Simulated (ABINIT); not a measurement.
## Quasiparticle gap of PbBrCl (P4/nmm) in ABINIT

Wanted: ground state, empty states, screening and self-energy for PbBrCl (P4/nmm).

Calculated with ABINIT 10.8.3; LDA and many-body steps on it, plane waves.

Most raw output is cut from this account.

## 1. Starting point

Symmetry: P4/nmm, No. 129, tetragonal system. Conventional cell: a = 4.703 Å, b = 4.703 Å, c = 7.902 Å, α = 90.00°, β = 90.00°, γ = 90.00°. Nearest to Pb lie 4 Cl at 2.99 Å and 5 Br at 3.18 to 3.48 Å. Nearest to Br lie 5 Pb at 3.18 to 3.48 Å. Cl has 4 Pb at 2.99 Å nearest. Farther neighbours and most contacts between anions are not listed.

Coordinates:

```cif
data_structure
_symmetry_space_group_name_H-M 'P 1'
_symmetry_Int_Tables_number 1
_cell_length_a 4.7031
_cell_length_b 4.7031
_cell_length_c 7.9024
_cell_angle_alpha 90.000
_cell_angle_beta 90.000
_cell_angle_gamma 90.000
_cell_volume 174.79
loop_
_atom_site_label
_atom_site_type_symbol
_atom_site_fract_x
_atom_site_fract_y
_atom_site_fract_z
_atom_site_occupancy
Pb1 Pb 0.50000 0.00000 0.76694 1
Pb2 Pb 0.00000 0.50000 0.23306 1
Br3 Br 0.00000 0.50000 0.63517 1
Br4 Br 0.50000 0.00000 0.36483 1
Cl5 Cl 0.00000 0.00000 0.00000 1
Cl6 Cl 0.50000 0.50000 0.00000 1
```

The cell and positions are those that the Materials Project relaxed with its own functionals (PBE, PBE+U or r2SCAN), kept fixed. Spin-orbit coupling is left out unless a step names it.

## 2. Ground state

This step: ABINIT 10.8.3; DFT, LDA, plane waves, norm-conserving pseudopotentials.

The ground-state density comes first.

File run.abi:

```
acell 3*1.0 Angstrom
rprim 
  4.703055000000 0.000000000000 0.000000000000
  0.000000000000 4.703055000000 0.000000000000
  0.000000000000 0.000000000000 7.902407000000
ntypat 3
znucl 82 35 17
natom 6
typat 1 1 2 2 3 3
xred 
  0.500000000000 0.000000000000 0.766938000000
  0.000000000000 0.500000000000 0.233062000000
  0.000000000000 0.500000000000 0.635174000000
  0.500000000000 0.000000000000 0.364826000000
  0.000000000000 0.000000000000 0.000000000000
  0.500000000000 0.500000000000 0.000000000000
pp_dirpath "pseudos"
pseudos "Pb.upf, Br.upf, Cl.upf"
ecut 34
ngkpt 4 4 4
nshiftk 1
shiftk 0 0 0
kptopt 1
chksymbreak 0
nband 53
occopt 1
tolvrs 1e-10
nstep 60
prtwf 0
optforces 0
optstress 0
indata_prefix "in"
outdata_prefix "out"
tmpdata_prefix "tmp"
```

The run is started by

```sh
$ OMP_NUM_THREADS=1 mpirun -n 4 abinit run.abi > log
```

Elapsed: 2.6 min, on 4 MPI ranks of Arm Neoverse V1, shared host; peak memory 0.56 GiB.

Numbers from this step:

```
total energy               : -19927.5472 eV
gap                        : 2.947 eV
k of the valence top       : 0, 0, 0.5
k of the conduction bottom : 0.25, 0.25, 0.5
least direct gap           : 3.085 eV
```

The gap is indirect, with the least direct gap 0.14 eV higher.

## 3. Bands along the symmetry lines

The cheap functional maps the bands first; the places of the edges decide which points the dearer methods must see.

File run.abi:

```
acell 3*1.0 Angstrom
rprim 
  4.703055000000 0.000000000000 0.000000000000
  0.000000000000 4.703055000000 0.000000000000
  0.000000000000 0.000000000000 7.902407000000
ntypat 3
znucl 82 35 17
natom 6
typat 1 1 2 2 3 3
xred 
  0.500000000000 0.000000000000 0.766938000000
  0.000000000000 0.500000000000 0.233062000000
  0.000000000000 0.500000000000 0.635174000000
  0.500000000000 0.000000000000 0.364826000000
  0.000000000000 0.000000000000 0.000000000000
  0.500000000000 0.500000000000 0.000000000000
pp_dirpath "pseudos"
pseudos "Pb.upf, Br.upf, Cl.upf"
ecut 34
iscf -2
irdden 1
kptopt 0
nkpt 75
kpt 
  0.00000000 0.00000000 0.00000000
  0.00000000 0.06250000 0.00000000
  0.00000000 0.12500000 0.00000000
  0.00000000 0.18750000 0.00000000
  0.00000000 0.25000000 0.00000000
  0.00000000 0.31250000 0.00000000
  0.00000000 0.37500000 0.00000000
  0.00000000 0.43750000 0.00000000
  0.00000000 0.50000000 0.00000000
  0.06250000 0.50000000 0.00000000
  0.12500000 0.50000000 0.00000000
  0.18750000 0.50000000 0.00000000
  0.25000000 0.50000000 0.00000000
  0.31250000 0.50000000 0.00000000
  0.37500000 0.50000000 0.00000000
  0.43750000 0.50000000 0.00000000
  0.50000000 0.50000000 0.00000000
  0.43750000 0.43750000 0.00000000
  0.37500000 0.37500000 0.00000000
  0.31250000 0.31250000 0.00000000
  0.25000000 0.25000000 0.00000000
  0.18750000 0.18750000 0.00000000
  0.12500000 0.12500000 0.00000000
  0.06250000 0.06250000 0.00000000
  0.00000000 0.00000000 0.00000000
  0.00000000 0.00000000 0.06250000
  0.00000000 0.00000000 0.12500000
  0.00000000 0.00000000 0.18750000
  0.00000000 0.00000000 0.25000000
  0.00000000 0.00000000 0.31250000
  0.00000000 0.00000000 0.37500000
  0.00000000 0.00000000 0.43750000
  0.00000000 0.00000000 0.50000000
  0.00000000 0.06250000 0.50000000
  0.00000000 0.12500000 0.50000000
  0.00000000 0.18750000 0.50000000
  0.00000000 0.25000000 0.50000000
  0.00000000 0.31250000 0.50000000
  0.00000000 0.37500000 0.50000000
  0.00000000 0.43750000 0.50000000
  0.00000000 0.50000000 0.50000000
  0.06250000 0.50000000 0.50000000
  0.12500000 0.50000000 0.50000000
  0.18750000 0.50000000 0.50000000
  0.25000000 0.50000000 0.50000000
  0.31250000 0.50000000 0.50000000
  0.37500000 0.50000000 0.50000000
  0.43750000 0.50000000 0.50000000
  0.50000000 0.50000000 0.50000000
  0.43750000 0.43750000 0.50000000
  0.37500000 0.37500000 0.50000000
  0.31250000 0.31250000 0.50000000
  0.25000000 0.25000000 0.50000000
  0.18750000 0.18750000 0.50000000
  0.12500000 0.12500000 0.50000000
  0.06250000 0.06250000 0.50000000
  0.00000000 0.00000000 0.50000000
  0.00000000 0.50000000 0.00000000
  0.00000000 0.50000000 0.06250000
  0.00000000 0.50000000 0.12500000
  0.00000000 0.50000000 0.18750000
  0.00000000 0.50000000 0.25000000
  0.00000000 0.50000000 0.31250000
  0.00000000 0.50000000 0.37500000
  0.00000000 0.50000000 0.43750000
  0.00000000 0.50000000 0.50000000
  0.50000000 0.50000000 0.00000000
  0.50000000 0.50000000 0.06250000
  0.50000000 0.50000000 0.12500000
  0.50000000 0.50000000 0.18750000
  0.50000000 0.50000000 0.25000000
  0.50000000 0.50000000 0.31250000
  0.50000000 0.50000000 0.37500000
  0.50000000 0.50000000 0.43750000
  0.50000000 0.50000000 0.50000000
istwfk *1
nband 53
nbdbuf 2
tolwfr 1e-08
nstep 40
prtwf 0
prtvol 0
indata_prefix "in"
outdata_prefix "out"
tmpdata_prefix "tmp"
```

Wall time 3.9 min (4 MPI ranks); peak memory 1 GiB; 16 min of CPU time.

This step gave:

```
gap                        : 2.894 eV
k of the valence top       : 0, 0, 0.5
k of the conduction bottom : 0.3125, 0.3125, 0.5
least direct gap           : 3.085 eV
```

The gap is 2.894 eV, −0.053 eV from the run before at this level.

The electronic bands at the labelled points (eV, zero at the top of the highest filled band):

```tsv
point	band 43	band 44	band 45	band 46	band 47	band 48	band 49	band 50
Γ	-0.74	-0.53	-0.53	-0.52	3.83	3.92	3.92	4.06
halfway	-0.56	-0.48	-0.23	-0.16	3.23	3.64	4.27	4.61
X	-0.51	-0.51	-0.22	-0.22	3.53	3.53	3.73	3.73
halfway	-0.31	-0.31	-0.17	-0.17	4.04	4.04	4.31	4.31
M	-0.19	-0.19	-0.11	-0.11	4.21	4.21	4.50	4.50
halfway	-0.48	-0.47	-0.26	-0.12	3.13	4.05	4.58	4.61
Γ	-0.74	-0.53	-0.53	-0.52	3.83	3.92	3.92	4.06
halfway	-0.53	-0.39	-0.39	-0.35	3.47	3.70	4.09	4.09
Z	-0.28	-0.28	-0.24	0.00	3.14	3.32	4.37	4.37
halfway	-0.41	-0.32	-0.32	-0.08	3.62	3.99	4.16	4.16
R	-0.54	-0.54	-0.13	-0.13	3.27	3.27	3.89	3.89
halfway	-0.50	-0.50	-0.35	-0.35	3.35	3.35	4.82	4.82
A	-0.92	-0.92	-0.25	-0.25	3.86	3.86	5.21	5.21
halfway	-0.48	-0.47	-0.31	-0.14	2.95	4.11	4.26	4.50
Z	-0.28	-0.28	-0.24	0.00	3.14	3.32	4.37	4.37
jump to X	-0.51	-0.51	-0.22	-0.22	3.53	3.53	3.73	3.73
halfway	-0.49	-0.49	-0.21	-0.21	3.40	3.40	3.81	3.81
R	-0.54	-0.54	-0.13	-0.13	3.27	3.27	3.89	3.89
jump to M	-0.19	-0.19	-0.11	-0.11	4.21	4.21	4.50	4.50
halfway	-0.45	-0.45	-0.25	-0.25	4.00	4.00	4.86	4.86
A	-0.92	-0.92	-0.25	-0.25	3.86	3.86	5.21	5.21
```

## 4. Empty states on the mesh, 2×2×1 mesh, 177 bands

The sums over transitions need many empty states on a uniform mesh; this step solves for them.

File run.abi:

```
acell 3*1.0 Angstrom
rprim 
  4.703055000000 0.000000000000 0.000000000000
  0.000000000000 4.703055000000 0.000000000000
  0.000000000000 0.000000000000 7.902407000000
ntypat 3
znucl 82 35 17
natom 6
typat 1 1 2 2 3 3
xred 
  0.500000000000 0.000000000000 0.766938000000
  0.000000000000 0.500000000000 0.233062000000
  0.000000000000 0.500000000000 0.635174000000
  0.500000000000 0.000000000000 0.364826000000
  0.000000000000 0.000000000000 0.000000000000
  0.500000000000 0.500000000000 0.000000000000
pp_dirpath "pseudos"
pseudos "Pb.upf, Br.upf, Cl.upf"
ecut 34
ngkpt 2 2 1
nshiftk 1
shiftk 0 0 0
kptopt 1
chksymbreak 0
iscf -2
irdden 1
istwfk *1
nband 177
nbdbuf 16
tolwfr 1e-09
nstep 60
prtvol 0
indata_prefix "in"
outdata_prefix "out"
tmpdata_prefix "tmp"
```

The run is started by

```sh
$ OMP_NUM_THREADS=1 mpirun -n 3 abinit run.abi > log
```

Wall time 96 s (3 MPI ranks); peak memory 0.41 GiB; 4.8 min of CPU time.

Numbers from this step:

```
gap                                                           : 3.637 eV
k of the valence top                                          : 0.5, 0.5, 0
k of the conduction bottom                                    : 0.5, 0, 0
least direct gap                                              : 3.748 eV
k points computed                                             : 3
lowest point of the top converged band, above the valence top : 38.85 eV
```

On this mesh the gap is 3.637 eV. The earlier step found 2.947 eV, so this mesh misses an edge.

## 5. Screening, 2×2×1 mesh, 161 bands, screening to 106.1 eV

The RPA dielectric matrix is built and inverted for each q.

This step: RPA screening on LDA, plane waves, norm-conserving pseudopotentials.

Changes to run.abi since step 4:

```diff
@@ -24,10 +24,11 @@
 chksymbreak 0
-iscf -2
-irdden 1
 istwfk *1
-nband 177
-nbdbuf 16
-tolwfr 1e-09
-nstep 60
-prtvol 0
+occopt 1
+irdwfk 1
+optdriver 3
+nband 161
+ecuteps 3.9
+inclvkb 2
+awtr 1
+symchi 1
 indata_prefix "in"
```

The run is started by

```sh
$ OMP_NUM_THREADS=1 mpirun -n 4 abinit run.abi > log
```

Wall time 57 s (4 MPI ranks); peak memory 1.5 GiB; 3.8 min of CPU time.

This step gave:

- ε∞ with local fields, on this mesh, along the program's q direction: 5.913
- the same without local fields: 6.812
- plasma frequency: 26.94 eV
- plane waves in the screening matrix: 417

Local fields lower ε∞ by 13 %. On a Γ-centred mesh this coarse the value itself is usually too large, while a short band sum pulls it down.

## 6. Self-energy, 2×2×1 mesh, 161 bands, screening to 106.1 eV

The self-energy is evaluated for the states that the input lists, and the levels follow from it, in one-shot runs by the linearised quasiparticle equation.

This step: G0W0 on LDA, plane waves, norm-conserving pseudopotentials.

Changes to run.abi since step 5:

```diff
@@ -27,8 +27,19 @@
 irdwfk 1
-optdriver 3
+optdriver 4
 nband 161
+gwcalctyp 0
+ecutsigx 34
+symsigma 1
+nkptgw 3
+kptgw 
+  0.5000000000 0.5000000000 0.0000000000
+  0.5000000000 0.0000000000 0.0000000000
+  0.0000000000 0.0000000000 0.0000000000
+bdgw 
+  45 48
+  45 48
+  44 49
 ecuteps 3.9
-inclvkb 2
-awtr 1
-symchi 1
+irdscr 1
+ppmodel 1
 indata_prefix "in"
```

The job ended after 22 s (4 MPI ranks; peak memory 1.1 GiB).

Numbers from this step:

- G0W0 gap on the points computed: 5.416 eV
- starting gap on the mesh: 3.637 eV
- k of the valence top: 0.5, 0.5, 0
- k of the conduction bottom: 0.5, 0, 0
- Z at the valence top: 0.79
- Z at the conduction bottom: 0.817
- least direct G0W0 gap on the computed points: 5.418 eV

The gap on the mesh goes from 3.64 eV to 5.42 eV, a correction of +1.78 eV. The start differs from the 2.95 eV found before because the two sample other k points.

Limits: finite bands, cutoff and mesh; no spin-orbit coupling; coarse k mesh. v1 is the top filled band, c1 the lowest empty one. Levels before and after the correction, in eV, zero at the valence-band top of each column:

```tsv
	conduction bottom	valence top
Kohn-Sham	3.64	0.00
G0W0	5.42	0.00
```

```tsv
	level	energy (eV)
Kohn-Sham	(0.5 0.5 0) v2-v1	0.000
Kohn-Sham	(0.5 0.5 0) c1-c2	4.315
Kohn-Sham	(0.5 0 0) v2-v1	-0.110
Kohn-Sham	(0.5 0 0) c1-c2	3.637
G0W0	(0.5 0.5 0) v2-v1	0.000
G0W0	(0.5 0.5 0) c1-c2	6.150
G0W0	(0.5 0 0) v2-v1	-0.002
G0W0	(0.5 0 0) c1-c2	5.416
```

## 7. Where the time went

Times are wall times on the hardware named with each run, good to a factor of about two.

```tsv
step	time	share	memory (GiB)
ground state	2.6 min	27 %	0.56
bands along the symmetry lines	3.9 min	42 %	1.0
empty states on the mesh	96 s	17 %	0.41
screening	57 s	10 %	1.5
self-energy	22 s	4 %	1.1
```

## 8. Outcome

```
LDA gap                              : 2.89 eV, indirect
G0W0 gap on the mesh                 : 5.42 eV
G0W0 gap over the zone (rigid shift) : 4.67 eV
GW settings                          : 2×2×1 mesh, 161 bands, screening to 106.1 eV, Godby-Needs plasmon pole
known limits                         : not at the basis limit; no spin-orbit coupling; coarse k mesh
```

G0W0 moves the gap on the mesh from 3.64 eV to 5.42 eV (+1.78 eV), with Z of 0.79 and 0.82 at the edges. The mesh misses the band edges by 0.74 eV in all; a rigid shift gives 4.67 eV for the zone. Local fields lower the RPA ε∞ on this mesh from 6.81 to 5.91; a Γ-centred mesh this coarse tends to raise both, most where the direct gap is narrow, while a short band sum lowers them. The dearest step here is «bands along the symmetry lines». Bands and cutoff are finite, so the gap is not at the basis limit. The miss can reach some tenths of an eV and take either sign; the mesh is an error of its own. A denser mesh or path gives a starting gap of 2.89 eV: the GW mesh misses a band edge, so its gaps are not the fundamental one. The 2×2×1 mesh is coarse for this cell, which bears on the long-range parts of exchange and screening. Where an edge is built on 6p states of lead, bismuth or thallium, scalar-relativistic gaps usually stand too wide, by a few tenths to over one eV. The many-body steps are scalar-relativistic: spin-orbit coupling is not in them.

[Paths, hosts, dates, memory and timing lines, banners, echoed tables and standing remarks are left out of the program output.]

[Logs are printed without paths, hosts, clocks, repeated set-up lines and the standing remarks that a program may print on its own settings, such as how far it seeks lower states.]

[Runs of the session that timed out or met a known fault of the program may be left out.]

[Hosts, paths, dates, database ids (printed as entryN), source tags and the programs' standing remarks are cut or masked in the printed files.]

[G0W0 gaps are taken among the corrected bands and points alone; a level outside them can change the order at an edge.]

[Where the unnamed code stands beside ABINIT at settings called matched, ABINIT's density can come from a denser mesh and the files from another edition; pairs whose starting gaps differed by over 0.03 eV were left out, so agreement reads better than it is.]
